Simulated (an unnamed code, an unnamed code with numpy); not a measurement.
# ZrO2: deformation potentials from strained cells, part 2 of 2

What does a small strain do to the gap and valleys of ZrO2? The cell was relaxed beforehand at this level; its volume lies 1.3 % under that of the starting entry.

unnamed code; DFT PBEsol, scalar-relativistic, plane waves, PAW; PAW set soft_1.

So far. Step 5 (Strained cell: uniform, -0.5 %): The pressure is 2.23 GPa.

## 9. Strained cell: along y, -0.5 %

The opposite sign, so that central differences cancel the even orders.

The cell differs from the one that the last finished run ended in (b 5.418 → 5.371 Å, α 107.3 → 107.0°; other edges change by under 0.2 %).

input.yaml reads:

```yaml
crystal:
  lattice:
    - [5.3940247858, 0.0048264849, 0.010938884]
    - [-1.9240296186, 5.014118085, 0.009577416]
    - [-1.6938968195, -2.4486192797, 4.862612101]
  atoms:
    - { symbol: Zr, position: [0.3173739664, 0.1826349411, 0.5000053449] }
    - { symbol: Zr, position: [0.6826260336, 0.8173650589, 0.4999946551] }
    - { symbol: Zr, position: [0.5, 0.0, 0.0] }
    - { symbol: O, position: [0.6739222382, 0.1739173712, 0.7689600849] }
    - { symbol: O, position: [0.533118977, 0.3743531985, 0.2859723185] }
    - { symbol: O, position: [0.1256547029, 0.9669260578, 0.7140555402] }
    - { symbol: O, position: [0.466881023, 0.6256468015, 0.7140276815] }
    - { symbol: O, position: [0.8743452971, 0.0330739422, 0.2859444598] }
    - { symbol: O, position: [0.3260777618, 0.8260826288, 0.2310399151] }
kpoints:
  mp_grid: { grid: [4, 4, 4] }
hamiltonian:
  xc: pbesol
  pseudopotentials: { kind: paw, paw: { folder: soft_1 }, xc_functional: pbe }
scf:
  occupations: { method: gaussian, width: 0.01 }
  n_extra_bands: 9
output:
  forces: true
  stress: true
  eigenvalues: true
  eigenstates: { kpoints: [[0.5, 0.5, 0.0], [0.0, 0.0, 0.0], [0.0, 0.0, 0.0]] }
  write_potential: true
  volumetric_format: npy
basis:
  ecutwfc: 600.0
relax:
  adjacent_minimum: "off"
  f_tol: 0.002
  max_steps: 30
```

The run is started by

```sh
> dft run input.yaml --threads 8 --pin off --max-ram 16384MiB --backend cpu --events-out ev --progress --plain --runs-dir out
```

Numbers of over 12 decimals in the logs are rounded to 6 here.

Output:

```text
[...]
Crystal: 9 atoms, lattice volume = 131.832 Å³
Basis set: ecut = 600 eV, 4405 PW (Γ), exchange–correlation on 90×90×96 points (8 copies of the dense FFT grid, shifted against one another)
Bands: 45, of which v1, the nominal top of the filled ones, is band 36 counted from 1 (35 counted from 0)
Symmetry: 2 space group operations
[...]
- { symbol: Zr, position: [0.683313, 0.818365, 0.500995] }
    - { symbol: Zr, position: [0.500000, 0.0, 2.168404344971009e-19] }
    - { symbol: O, position: [0.674621, 0.175532, 0.769187] }
    - { symbol: O, position: [0.532652, 0.374504, 0.285378] }
    - { symbol: O, position: [0.125700, 0.966144, 0.714035] }
    - { symbol: O, position: [0.467348, 0.625496, 0.714622] }
    - { symbol: O, position: [0.874300, 0.033856, 0.285965] }
    - { symbol: O, position: [0.325379, 0.824468, 0.230813] }
[key lines of the parts left out:]
SCF converged after 4 iterations
Free energy (F): -15766.326578 eV
Fermi energy:    8.533800 eV
P = ⅓ Tr σ = 0.6745 GPa (6.745 kbar)
```

Run time: 17 s. Hardware: 8 threads of Arm Neoverse V1, shared host; peak memory 0.94 GiB.

From the run's Fermi level; bands 1 to 36 are filled. Levels at the listed points:

```tsv
k1	k2	k3	band 34 (eV)	band 35 (eV)	band 36 (eV)	band 37 (eV)	band 38 (eV)	band 39 (eV)
0.5	0.5	0	-2.536	-2.434	-2.427	2.032	2.873	2.998
0	0	0	-2.419	-2.109	-2.032	2.5	2.966	3.177
0	0	0	-2.419	-2.109	-2.032	2.5	2.966	3.177
```

## 10. Strained cell: along z, +0.5 %

A stretch along z gives the potentials and stresses for that axis.

The cell differs from the one that the last finished run ended in (b 5.371 → 5.394 Å, c 5.702 → 5.728 Å).

input.yaml: that of step 9 with these lines changed.

```diff
@@ -2,5 +2,5 @@
   lattice:
-    - [5.3940247858, 0.0048264849, 0.010938884]
-    - [-1.9240296186, 5.014118085, 0.009577416]
-    - [-1.6938968195, -2.4486192797, 4.862612101]
+    - [5.3940247858, 0.0048507386, 0.0109935784]
+    - [-1.9240296186, 5.0393146583, 0.0096253031]
+    - [-1.6938968195, -2.4609238992, 4.8869251615]
   atoms:
```

Output:

```text
[...]
Crystal: 9 atoms, lattice volume = 133.157 Å³
Basis set: ecut = 600 eV, 4453 PW (Γ), exchange–correlation on 90×90×96 points (8 copies of the dense FFT grid, shifted against one another)
Bands: 45, of which v1, the nominal top of the filled ones, is band 36 counted from 1 (35 counted from 0)
Symmetry: 2 space group operations
[...]
- { symbol: Zr, position: [0.500000, -1.0842021724855044e-19, -2.168404344971009e-19] }
    - { symbol: O, position: [0.672909, 0.172905, 0.768107] }
    - { symbol: O, position: [0.532951, 0.374358, 0.285924] }
    - { symbol: O, position: [0.125647, 0.967080, 0.714094] }
    - { symbol: O, position: [0.467049, 0.625642, 0.714076] }
    - { symbol: O, position: [0.874353, 0.032920, 0.285906] }
    - { symbol: O, position: [0.327091, 0.827095, 0.231893] }
[key lines of the parts left out:]
SCF converged after 5 iterations
Free energy (F): -15766.326038 eV
Fermi energy:    8.410210 eV
P = ⅓ Tr σ = -0.7191 GPa (-7.191 kbar)
```

It took 13 s on 8 threads; peak memory 0.94 GiB.

From the run's Fermi level; bands 1 to 36 are filled. Levels at the listed points:

```tsv
k1	k2	k3	band 34 (eV)	band 35 (eV)	band 36 (eV)	band 37 (eV)	band 38 (eV)	band 39 (eV)
0.5	0.5	0	-2.528	-2.427	-2.415	2.026	2.828	2.957
0	0	0	-2.42	-2.096	-2.026	2.459	2.93	3.16
0	0	0	-2.42	-2.096	-2.026	2.459	2.93	3.16
```

## 11. Strained cell: along z, -0.5 %

The same strain reversed: the difference of the two runs gives the linear term.

The cell differs from the one that the last finished run ended in (c 5.728 → 5.686 Å).

input.yaml: that of step 10 with these lines changed.

```diff
@@ -2,5 +2,5 @@
   lattice:
-    - [5.3940247858, 0.0048507386, 0.0109935784]
-    - [-1.9240296186, 5.0393146583, 0.0096253031]
-    - [-1.6938968195, -2.4609238992, 4.8869251615]
+    - [5.3940247858, 0.0048507386, 0.0108841896]
+    - [-1.9240296186, 5.0393146583, 0.0095295289]
+    - [-1.6938968195, -2.4609238992, 4.8382990405]
   atoms:
```

Output:

```text
[...]
Crystal: 9 atoms, lattice volume = 131.832 Å³
Basis set: ecut = 600 eV, 4387 PW (Γ), exchange–correlation on 90×90×96 points (8 copies of the dense FFT grid, shifted against one another)
Bands: 45, of which v1, the nominal top of the filled ones, is band 36 counted from 1 (35 counted from 0)
Symmetry: 2 space group operations
[...]
- { symbol: Zr, position: [0.682623, 0.817368, 0.499995] }
    - { symbol: Zr, position: [0.500000, 0.0, 0.0] }
    - { symbol: O, position: [0.674939, 0.174934, 0.769829] }
    - { symbol: O, position: [0.533311, 0.374363, 0.286039] }
    - { symbol: O, position: [0.125643, 0.966723, 0.713981] }
    - { symbol: O, position: [0.466689, 0.625637, 0.713961] }
    - { symbol: O, position: [0.874357, 0.033277, 0.286019] }
    - { symbol: O, position: [0.325061, 0.825066, 0.230171] }
[key lines of the parts left out:]
SCF converged after 5 iterations
Free energy (F): -15766.326031 eV
Fermi energy:    8.535041 eV
P = ⅓ Tr σ = 0.7341 GPa (7.341 kbar)
```

Wall time 13 s (8 threads); peak memory 0.94 GiB.

From the run's Fermi level; bands 1 to 36 are filled. Levels at the listed points:

```tsv
k1	k2	k3	band 34 (eV)	band 35 (eV)	band 36 (eV)	band 37 (eV)	band 38 (eV)	band 39 (eV)
0.5	0.5	0	-2.526	-2.444	-2.423	2.04	2.889	2.998
0	0	0	-2.401	-2.101	-2.04	2.522	2.956	3.191
0	0	0	-2.401	-2.101	-2.04	2.522	2.956	3.191
```

## 12. Deformation potentials

Levels of different cells share no zero. Differences between bands need none; single edges are taken against the potential at the nuclei and a deep semicore band.

This step: DFT PBEsol, scalar-relativistic, plane waves, PAW; PAW set soft_1 (unnamed code with numpy post-processing).

This step gave:

```
modulus for uniform scaling (Voigt)     : 144.1 GPa
conduction volume potential             : 3.885 eV, from the deepest semicore band
valence volume potential                : 5.024 eV, from the deepest semicore band
longitudinal constants                  : 219.1, 181.7, 234.4 GPa, along x, y and z of the run's Cartesian frame, ions relaxed
volume deformation potential of the gap : -1.139 eV, dE_gap/dlnV
```

Central differences at +-0.005; hydro per unit volume strain; mean over a degenerate set; potential at the nuclei: smooth potential under a Gaussian of 0.2 Å, mean over atoms; neither reference gives absolute potentials; axial rows are left out, since a level close to the edge can cross it under strain. Deformation, by row:

```tsv
strain	band	point	kx (Å⁻¹)	ky (Å⁻¹)	kz (Å⁻¹)	dE/d(strain), from the electrostatic potential at the nuclei (eV)	the same from the deepest semicore band (eV)	lowest branch less the mean (eV)	highest branch less the mean (eV)
hydro	conduction	Y	-0.583	0.401	0	0.776	3.885	-	-
hydro	conduction	Γ	0	0	0	-1.446	1.663	-	-
hydro	valence	Γ	0	0	0	1.916	5.024	-	-
```

One per cent more volume, by uniform scaling, moves the gap of 4.07 eV by -11 meV.

## 13. What came out

| Quantity | Value |
| --- | --- |
| modulus for uniform scaling (Voigt) | 144.1 GPa |
| conduction volume potential | 3.885 eV, from the deepest semicore band |
| valence volume potential | 5.024 eV, from the deepest semicore band |
| longitudinal constants | 219.1, 181.7, 234.4 GPa, along x, y and z of the run's Cartesian frame, ions relaxed |
| volume deformation potential of the gap | -1.139 eV, dE_gap/dlnV |

What this shows: The gap changes by -1.14 eV per unit of uniform volume strain; no pressure coefficient is given, since the simple scheme used here fails for monoclinic and triclinic cells, for very soft cells and where levels near the edge can cross. Uniform shrinking of the cell opens the gap. Differences between bands need no reference. Shifts of a single edge depend on the reference, and neither one used here is absolute. Spin–orbit coupling is left out, which can shift and split bands of the heavier elements. The PAW files were made for PBE, whichever functional acts on the valence electrons.

[Launcher and loader lines and one remark on files are left out of these logs.]

[Logs are printed without paths, hosts, clocks, repeated set-up lines and the standing remarks that a program may print on its own settings, such as how far it seeks lower states.]

[Hosts, paths, dates, database ids (printed as entryN), source tags and the programs' standing remarks are cut or masked in the printed files.]
